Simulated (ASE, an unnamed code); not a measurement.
# H7C5SNO5 (P2_1/c) (152 atoms): cheaper and dearer calculations compared

Aim: see how far forces, energy, pressure and gap of H7C5SNO5 (P2_1/c) (152 atoms) move when the settings change, and what each change costs. A setting counts as converged where the r.m.s. difference of forces stays under 1 % of the r.m.s. force.

Calculated with the unnamed code; Kohn-Sham DFT, PBE+D4, PAW (set soft_2), plane waves.

### Step 1. Starting point

The cell holds 152 atoms: 56 H, 40 C, 8 S, 8 N and 40 O. Its edges and angles: a = 10.454 Å, b = 10.702 Å, c = 13.679 Å, α = 90.0°, β = 96.5°, γ = 90.0°. It derives from H7C5SNO5 (P2_1/c), repeated 1×1×2. H7C5SNO5, space group P2_1/c, structure from the Crystallography Open Database, 1 x 1 x 2 conventional cells; every coordinate displaced by a Gaussian of 0.03 Å; bonds to H set to neutron lengths (C-H 1.089, N-H 1.015, O-H 0.983, B-H 1.19 Å) where the listed ones are shorter.

Before any run, some limits are plain. Only the Γ point is sampled in the main run, in a cell whose shortest periodic width is 10 Å.

### Step 2. Plane-wave single point

The first run fixes the reference, at a cutoff of 420 eV.

Input file input.yaml:

```yaml
crystal:
  lattice:
    - [10.4541, 0.0, 0.0]
    - [0.0, 10.7017, 0.0]
    - [-1.54926, 0.0, 13.59139]
  atoms:
    - { symbol: H, position: [0.91214, 0.39827, 0.18191] }
    - { symbol: H, position: [0.08901, 0.90016, 0.06664] }
    - { symbol: H, position: [0.08312, 0.59348, 0.31551] }
    - { symbol: H, position: [0.91363, 0.10066, 0.43401] }
    - { symbol: H, position: [0.13524, 0.34818, 0.45302] }
    - { symbol: H, position: [0.86579, 0.84986, 0.29904] }
    - { symbol: H, position: [0.8677, 0.65556, 0.04469] }
    - { symbol: H, position: [0.13416, 0.15303, 0.20275] }
    - { symbol: H, position: [0.40785, 0.27247, 0.14461] }
    - { symbol: H, position: [0.60213, 0.77132, 0.10142] }
    - { symbol: H, position: [0.60065, 0.73102, 0.35594] }
    - { symbol: H, position: [0.39783, 0.23163, 0.39394] }
    - { symbol: H, position: [0.74233, 0.54062, 0.1685] }
    - { symbol: H, position: [0.25896, 0.03952, 0.07929] }
    - { symbol: H, position: [0.25924, 0.45771, 0.3278] }
    - { symbol: H, position: [0.73944, 0.96379, 0.42352] }
    - { symbol: H, position: [0.51932, 0.45211, 0.14367] }
    - { symbol: H, position: [0.48085, 0.95648, 0.10066] }
    - { symbol: H, position: [0.47939, 0.54868, 0.34937] }
    - { symbol: H, position: [0.52198, 0.04473, 0.40186] }
    - { symbol: H, position: [0.6808, 0.07984, 0.16578] }
    - { symbol: H, position: [0.31748, 0.58047, 0.08583] }
    - { symbol: H, position: [0.31854, 0.91336, 0.33523] }
    - { symbol: H, position: [0.68309, 0.41394, 0.41229] }
    - { symbol: H, position: [0.90493, 0.18171, 0.1793] }
    - { symbol: H, position: [0.1008, 0.68482, 0.07088] }
    - { symbol: H, position: [0.10439, 0.818, 0.32237] }
    - { symbol: H, position: [0.89982, 0.31409, 0.42813] }
    - { symbol: C, position: [0.72069, 0.43287, 0.17216] }
    - { symbol: C, position: [0.27648, 0.93834, 0.08616] }
    - { symbol: C, position: [0.28296, 0.56058, 0.33127] }
    - { symbol: C, position: [0.72545, 0.05769, 0.41687] }
    [... 114 atom lines left out ...]
    - { symbol: O, position: [0.8962, 0.76144, 0.89637] }
    - { symbol: O, position: [0.10397, 0.25906, 0.85614] }
    - { symbol: O, position: [0.4663, 0.20525, 0.64936] }
    - { symbol: O, position: [0.5289, 0.70225, 0.59917] }
    - { symbol: O, position: [0.52999, 0.79438, 0.85129] }
    - { symbol: O, position: [0.47325, 0.29998, 0.89838] }
kpoints:
  mp_grid: { grid: [1, 1, 1] }
hamiltonian:
  xc: pbe
  dispersion: d4
scf:
  occupations: { method: fermi_dirac, width: 0.025 }
output:
  forces: true
  stress: true
  populations: true
  dos:
    method: { smearing: { sigma: 0.15 } }
    de: 0.1
    projected: { site_lists: { C: [C], H: [H], "N": ["N"], O: [O], S: [S] } }
  eigenvalues: true
  write_density: true
  write_potential: true
  volumetric_format: npy
  elf: true
```

Launch:

```bash
> dft run input.yaml --threads 8 --pin off --max-ram 15872MiB --backend cpu --events-out ev --progress --plain --runs-dir out
```

Numbers of over 12 decimals in the logs are rounded to 6 here.

Output:

```text
Engine: dft, aarch64-unknown-linux-gnu
Pseudopotentials: kind: paw
Pseudopotential: H, paw, valence charge 1, recommended cutoff 420 eV (normal), H.paw
Pseudopotential: C, paw, valence charge 4, recommended cutoff 420 eV (normal), C.paw
Pseudopotential: S, paw, valence charge 6, recommended cutoff 420 eV (normal), S.paw
Pseudopotential: N, paw, valence charge 5, recommended cutoff 420 eV (normal), N.paw
Pseudopotential: O, paw, valence charge 6, recommended cutoff 420 eV (normal), O.paw
[... 5 lines on functional and potentials left out ...]
Crystal: 152 atoms, lattice volume = 1520.559 Å³
Basis set: ecut = 420 eV, 29711 PW (Γ), exchange–correlation on 144×144×192 points (8 copies of the dense FFT grid, shifted against one another)
Bands: 424, of which v1, the nominal top of the filled ones, is band 272 counted from 1 (271 counted from 0)
Symmetry: 1 space group operations
Space group: P1 (ITA 1), of the structure as read, at distance tolerance 1.1e-4 Å
k-points: 1
[... 11 lines on functional and potentials left out ...]
Initial density: superposition of atomic densities (neutral atoms: chi_scale 0, normalization atom), corrected by the library's trained network
Initial wavefunctions: pseudopotential atomic-orbital guess
Functional: x = pbe(κ = 0.804, μ = 0.219515), c = pbe(β = 0.066725)
SCF iter   1: F=—  HF=-43904.905091 eV  |F-HF|=—  |Δ(HF+E_count)|=         —  Δρ=4.26e-3  dr2=2.76e-1  ethr=1.77e-3  ⟨swp⟩=5.0  Hψ=1818  notcnv=0  defer=129
preconditioner: auto → Resta (q_TF=auto, 2.299 Å⁻¹)  ε∞=2.7  [insulator: Δε(μ)=3.470 eV  Ē_g=16.949 eV  σ=0.025 eV  W_gap=1.00  n_scr=312 (ndim 8)  ℏωp=22.2 eV  f_vac=0.154  D(μ)=0.00/eV (n_scr^D=0)  ε∞_Penn≈2.7]
SCF iter   2: F=—  HF=-43904.798857 eV  |F-HF|=—  |Δ(HF+E_count)|=   1.06e-1  Δρ=2.03e-3  dr2=4.92e-2  ethr=5.08e-5  ⟨swp⟩=2.0  Hψ=662  notcnv=0  defer=142
SCF iter   3: F=—  HF=-43904.822029 eV  |F-HF|=—  |Δ(HF+E_count)|=   2.32e-2  Δρ=9.12e-4  dr2=1.30e-2  ethr=9.05e-6  ⟨swp⟩=2.0  Hψ=553  notcnv=0  defer=142
SCF iter   4: F=—  HF=-43904.823741 eV  |F-HF|=—  |Δ(HF+E_count)|=   1.71e-3  Δρ=2.84e-4  dr2=1.48e-3  ethr=2.39e-6  ⟨swp⟩=2.0  Hψ=545  notcnv=0  defer=142
SCF iter   5: F=—  HF=-43904.823739 eV  |F-HF|=—  |Δ(HF+E_count)|=   2.67e-6  Δρ=1.32e-4  dr2=3.05e-4  ethr=2.73e-7  ⟨swp⟩=2.0  Hψ=546  notcnv=0  defer=142
SCF iter   6: F=—  HF=-43904.823765 eV  |F-HF|=—  |Δ(HF+E_count)|=   2.65e-5  Δρ=6.14e-5  dr2=5.73e-5  ethr=5.60e-8  ⟨swp⟩=2.0  Hψ=546  notcnv=0  defer=142
SCF iter   7: F=—  HF=-43904.826312 eV  |F-HF|=—  |Δ(HF+E_count)|=   2.55e-3  Δρ=2.05e-5  dr2=5.82e-6  ethr=1.05e-8  ⟨swp⟩=2.0  Hψ=685  notcnv=0  defer=142
SCF iter   8: F=—  HF=-43904.826314 eV  |F-HF|=—  |Δ(HF+E_count)|=   1.86e-6  Δρ=9.43e-6  dr2=1.20e-6  ethr=1.07e-9  ⟨swp⟩=2.0  Hψ=546  notcnv=0  defer=142
SCF iter   9: F=—  HF=-43904.826314 eV  |F-HF|=—  |Δ(HF+E_count)|=   2.43e-7  Δρ=2.84e-6  dr2=1.16e-7  ethr=2.21e-10  ⟨swp⟩=2.0  Hψ=546  notcnv=0  defer=142
SCF iter  10: F=-43904.826314 eV  HF=-43904.826314 eV  |F-HF|=5.79e-9  |Δ(HF+E_count)|=   6.66e-8  Δρ=1.08e-6  dr2=1.74e-8  ethr=1.84e-11  ⟨swp⟩=20.0  Hψ=3980  notcnv=0
SCF 1 converged in 10 iterations: F = -43904.826314 eV  dr2 = 1.74e-8
  greatest PAW one-centre occupation: 0.881 electrons in one spin orbital (limit 2), on the O atom at site 64 (counted from 0), in its partial waves of l = 0
SCF converged after 10 iterations
Free energy (F): -43904.826314 eV
Harris-Foulkes:  -43904.826314 eV  (|F-HF|=5.79e-9)
Internal energy: -43904.826314 eV  (E = F + TS)
E sigma→0 (E₀):  -43904.826314 eV
Fermi energy:    2.688923 eV
--- Per-component energies (eV) ---
  E_band       = -3793.968221
  E_kinetic    = 13491.699701
  E_local      = -37487.210743  (includes V_loc(G=0)·N_el)
  E_nonlocal   = 3706.443780
  E_hartree    = 13281.612690
  E_xc         = -6621.909114
  E_vxc        = -8089.125744  (∫ρ·V_xc dr)
  E_paw        = -16186.586327  (= ΣΔE_a)
  E_vpaw       = -1979.030843  (= ΣTr[D̂ρ^β])
  E_aug_tail   = 0.029838  (compensation charges beyond the density's cutoff)
  E_ewald      = -14076.876004
  E_disp       = -12.030134  (pairwise vdW)
  E_smearing   = -0.000000  (= −TS)
  E_closure    = -0.000000  (closes the sum)
  Σ components = -43904.826314   (vs F -43904.826314, Δ=0.00e0)
--- Forces (eV/Å), atoms counted from 1 ---
  atom   1  H      1.92040082     1.05063813     0.12778775
  atom   2  H     -1.92957311     0.47238028    -0.13950910
  atom   3  H      1.56485692     0.36098275     0.34152137
  atom   4  H      0.93334581    -0.63145074    -0.20891243
  atom   5  H     -0.04420599    -0.53529060    -0.93055771
  atom   6  H      0.08920587    -0.36367086     0.16467219
  atom   7  H      0.11902629     1.47024110     1.36692378
  atom   8  H     -0.00223974     0.40971500    -0.79179394
  atom   9  H     -2.52420171     2.01665484    -0.14864075
  atom  10  H     -0.67318773    -1.01668642     0.22247936
  atom  11  H      0.42205898     0.43515596    -0.14254512
  atom  12  H      0.27907335     0.05743910     0.04274719
  atom  13  H     -0.56411266    -2.13443943     0.37781039
  atom  14  H      0.02319326    -0.44406460     0.28180988
[...]
atom 151  O     -0.09144171     1.25659251     0.06909415
  atom 152  O     -0.66298634    -3.31660667     0.28649037
  max |Σ_I F_I| component: 3.58e-5 eV/Å
--- Stress (GPa, compression-positive) ---
        7.295640      -0.160951       0.646155
       -0.160951       3.387249       0.803288
        0.646154       0.803288       3.067315
  P = ⅓ Tr σ = 4.5834 GPa (45.834 kbar)
--- Band table (eV) ---
  k-point 0: bands = ["-23.0280", "-22.5550", "-22.4381", "-22.2262", [... 408 levels ...], "12.6691", "12.6810", "12.7188", "12.7633", "12.8283", "12.8772", "12.9158", "12.9711", "12.9969", "13.0485", "13.0767", "13.1002"]
--- Löwdin populations: 152 sites ---
  site symbol       q [e]
     0      H      0.6344
     1      H      0.6422
     2      H      0.6593
[...]
151      O      6.4184
  spilling = 0.016435 (of n_electrons = 544.000000)
```

Elapsed: 19 s, on 8 threads of Arm Neoverse V2, shared host; peak memory 2.1 GiB; 2.4 min of CPU time.

The run gave:

| Property | Result |
| --- | --- |
| free energy | -43904.8263 eV |
| free energy per atom | -288.8475 eV/atom |
| SCF cycles | 10 |
| pressure | 4.583 GPa |
| r.m.s. force component | 1.863 eV/Å |
| longest force | 11.49 eV/Å |
| Fermi energy | 2.689 eV |
| gap (highest filled to lowest empty level) | 3.263 eV |
| spilling of the projection | 0.01644 |

The r.m.s. force component of 1.9 eV/Å and the pressure of 4.6 GPa set the scale for the differences below.

### Step 3. Support functions high

With localised support functions most steps grow linearly with size, though the diagonalisation grows faster unless the density matrix is cut; this run measures error and cost at this size. Besides, the program derives a nominal cutoff of 631 eV for this run, against the reference's 420.

This step: Kohn-Sham DFT, PBE+D4, PAW (set soft_2), localised support functions (high) (unnamed code).

input.yaml, the sections that differ from step 2:

```yaml
scf:
  occupations: { method: fermi_dirac, width: 0.025 }
  eigensolver: { kind: { support_functions: { accuracy: high } } }
  max_iter: 150
output:
  forces: true
  stress: true
  populations: true
  dos:
    method: { smearing: { sigma: 0.1 } }
    de: 0.1
    projected: { site_lists: { C: [C], H: [H], "N": ["N"], O: [O], S: [S] } }
  eigenvalues: true
# crystal, kpoints, hamiltonian: as in step 2
```

Output:

```text
Warning: scf.eigensolver.kind.support_functions: disabling space-group detection — the functions' gradient is summed over unrotated k-points, so no spatial operation reduces the k-mesh or symmetrises the density; time reversal is kept, so that k and −k are solved as one point where they differ and the mesh holds both, and exact exchange and, on two spinor components, a DFT+U term hold to it where the run has them: [...]
Warning: basis.ecutwfc = 631 eV, auto-derived: no grid that the accuracy of the support functions lays serves the files at the lower one that their records recommend; a deck with other species or settings can derive another value
settings of this run that can trade accuracy for cost: scf.eigensolver.kind.support_functions [...]
[...]
Crystal: 152 atoms, lattice volume = 1520.559 Å³
Basis set: ecut = 631 eV, 54719 PW (Γ), exchange–correlation on 216×216×288 points (8 copies of the dense FFT grid, shifted against one another)
Bands: 327, of which v1, the nominal top of the filled ones, is band 272 counted from 1 (271 counted from 0)
Symmetry: 1 space group operations
k-points: 1
[...]
SCF iter   1: F=—  HF=-43904.227341 eV  |F-HF|=—  |Δ(HF+E_count)|=         —  Δρ=1.26e-1  dr2=2.49e2  ethr=1.00e-1
[...]
SCF iter  17: F=—  HF=-43905.588586 eV  |F-HF|=—  |Δ(HF+E_count)|=   4.95e-4  Δρ=1.08e-6  dr2=2.65e-8  ethr=1.14e-11  κ⁻¹=2.8e-5(r=7)
SCF iter  18: F=-43905.588874 eV  HF=-43905.588874 eV  |F-HF|=4.31e-9  |Δ(HF+E_count)|=   2.87e-4  Δρ=5.01e-7  dr2=8.76e-9  ethr=4.86e-12
SCF 1 converged in 18 iterations: F = -43905.591429 eV  dr2 = 8.76e-9
[...]
output.dos: on the support functions the solved levels are converged up to 5.933 eV from the Fermi level, so that the curves end at 5.285 eV, below the run's highest bands: a larger scf.n_extra_bands or scf.max_iter (beside forces or a stress its default or more) can extend them
SCF converged after 18 iterations
Stability not checked: this state was not tested for a lower state beside it, because the mixer in use, unlike msr1, does not test its closes by its own steps (another_mixer; see scf.mixing.algorithm and scf.lower_state_search)
Free energy (F): -43905.591429 eV
[...]
Internal energy: -43905.591429 eV  (E = F + TS)
E sigma→0 (E₀):  -43905.591429 eV
Fermi energy:    2.688164 eV
[...]
Σ components = -43905.591429   (vs F -43905.591429, Δ=0.00e0)
--- Forces (eV/Å), atoms counted from 1 ---
  atom   1  H      1.90652247     1.04502842     0.12509976
  atom   2  H     -1.91580610     0.46663135    -0.13811747
  atom   3  H      1.57369309     0.36511539     0.34285973
  atom   4  H      0.92085630    -0.62661924    -0.21189266
[...]
atom 152  O     -0.67047012    -3.32848795     0.28580073
  max |Σ_I F_I| component: 7.95e-4 eV/Å
--- Stress (GPa, compression-positive) ---
        7.252271      -0.159892       0.639471
       -0.159892       3.330798       0.803560
        0.639469       0.803560       3.069325
  P = ⅓ Tr σ = 4.5508 GPa (45.508 kbar)
--- Band table (eV) ---
[...]
--- Löwdin populations: 152 sites ---
  site symbol       q [e]
     0      H      0.6345
     1      H      0.6423
     2      H      0.6594
[...]
151      O      6.4182
  spilling = 0.016452 (of n_electrons = 544.000000)
[...]
```

Run time: 8.1 min. Hardware: 8 threads; peak memory 12 GiB; 63 min of CPU time.

The program notes that the band table was not solved further than the SCF left it and it switched symmetry off.

Keys that differ from the reference: support_functions.accuracy = "high" and scf.max_iter = 150.

Forces differ from the reference by 7.9 meV/Å r.m.s., 0.42 % of their size, within a tolerance of 1 %; the energy by -5.0 meV/atom and the pressure by -0.033 GPa. It took 8.1 min and 18 cycles; the reference's time can't be set against it, since the two runs asked for unlike analyses.

### Step 4. Cutoff 300 eV

The basis is cut, and this run measures the price in accuracy. It goes from 420 to 300 eV.

This step: Kohn-Sham DFT, PBE+D4, PAW (set soft_2), plane waves (unnamed code).

Edit input.yaml of step 3 so:

```diff
@@ -14,4 +14,2 @@
   occupations: { method: fermi_dirac, width: 0.025 }
-  eigensolver: { kind: { support_functions: { accuracy: high } } }
-  max_iter: 150
 output:
@@ -25 +23,3 @@
   eigenvalues: true
+basis:
+  ecutwfc: "300 eV"
```

Output:

```text
Warning: basis.ecutwfc = 300 eV is below the records' recommended 420 eV, and the density's cutoff is lower with it unless basis.ecutrho_ratio is high enough to keep the records' density cutoff: compare with a run at a higher cutoff
[...]
Crystal: 152 atoms, lattice volume = 1520.559 Å³
Basis set: ecut = 300 eV, 17965 PW (Γ), exchange–correlation on 120×128×160 points (8 copies of the dense FFT grid, shifted against one another)
Bands: 424, of which v1, the nominal top of the filled ones, is band 272 counted from 1 (271 counted from 0)
Symmetry: 1 space group operations
[...]
k-points: 1
[...]
SCF iter   1: F=—  HF=-43877.311639 eV  |F-HF|=—  |Δ(HF+E_count)|=         —  Δρ=1.51e-2  dr2=1.04e0  ethr=1.77e-3  ⟨swp⟩=5.0  Hψ=1800  notcnv=0  defer=123
[...]
SCF iter  10: F=-43877.308316 eV  HF=-43877.308316 eV  |F-HF|=1.30e-8  |Δ(HF+E_count)|=   3.20e-8  Δρ=2.09e-6  dr2=5.67e-8  ethr=1.84e-11  ⟨swp⟩=16.0  Hψ=2664  notcnv=0
SCF 1 converged in 10 iterations: F = -43877.308316 eV  dr2 = 5.67e-8
[...]
SCF converged after 10 iterations
Free energy (F): -43877.308316 eV
[...]
Internal energy: -43877.308316 eV  (E = F + TS)
E sigma→0 (E₀):  -43877.308316 eV
Fermi energy:    2.703968 eV
[...]
--- Forces (eV/Å), atoms counted from 1 ---
  atom   1  H      1.89303101     1.03960528     0.12930486
  atom   2  H     -1.90722506     0.46403314    -0.14184187
  atom   3  H      1.47485711     0.32283199     0.32467459
  atom   4  H      0.94024676    -0.63269773    -0.20139558
  atom   5  H     -0.04477285    -0.53595919    -0.93068745
  atom   6  H      0.08824986    -0.38399635     0.17895847
  atom   7  H      0.11323213     1.43773090     1.33818279
  atom   8  H     -0.00186994     0.41107346    -0.78931347
  atom   9  H     -2.44364715     1.92441921    -0.14494507
  atom  10  H     -0.58997975    -0.94500885     0.22267963
  atom  11  H      0.45491417     0.39992721    -0.13990918
  atom  12  H      0.24728214     0.02929062     0.04035268
  atom  13  H     -0.54249676    -2.00153731     0.37096695
  atom  14  H      0.00744089    -0.32313390     0.27180315
[...]
atom 151  O      0.28348369     1.30981731     0.09816889
  atom 152  O     -0.88656675    -3.11073901     0.25117447
  max |Σ_I F_I| component: 4.64e-5 eV/Å
--- Stress (GPa, compression-positive) ---
        8.660580      -0.103483       0.750672
       -0.103484       4.576920       0.821883
        0.750671       0.821884       3.516125
  P = ⅓ Tr σ = 5.5845 GPa (55.845 kbar)
--- Band table (eV) ---
[...]
--- Löwdin populations: 152 sites ---
  site symbol       q [e]
     0      H      0.6316
     1      H      0.6394
     2      H      0.6569
[...]
151      O      6.4263
  spilling = 0.016122 (of n_electrons = 544.000000)
```

The job ended after 13 s (8 threads; peak memory 1.5 GiB; 93 s of CPU time).

The program notes that the cutoff lies under the one recommended for these potentials.

Forces differ from the reference by 103 meV/Å r.m.s., 5.5 % of their size, far over a tolerance of 1 %; the energy by +181 meV/atom, the pressure by +1.0 GPa and the gap by +0.018 eV. The setting is coarser than the default on purpose.

[end of part 1 of 3]

[Logs are printed without paths, hosts, clocks, repeated set-up lines and the standing remarks that a program may print on its own settings, such as how far it seeks lower states.]

[Hosts, paths, dates, database ids (printed as entryN), source tags and the programs' standing remarks are cut or masked in the printed files.]
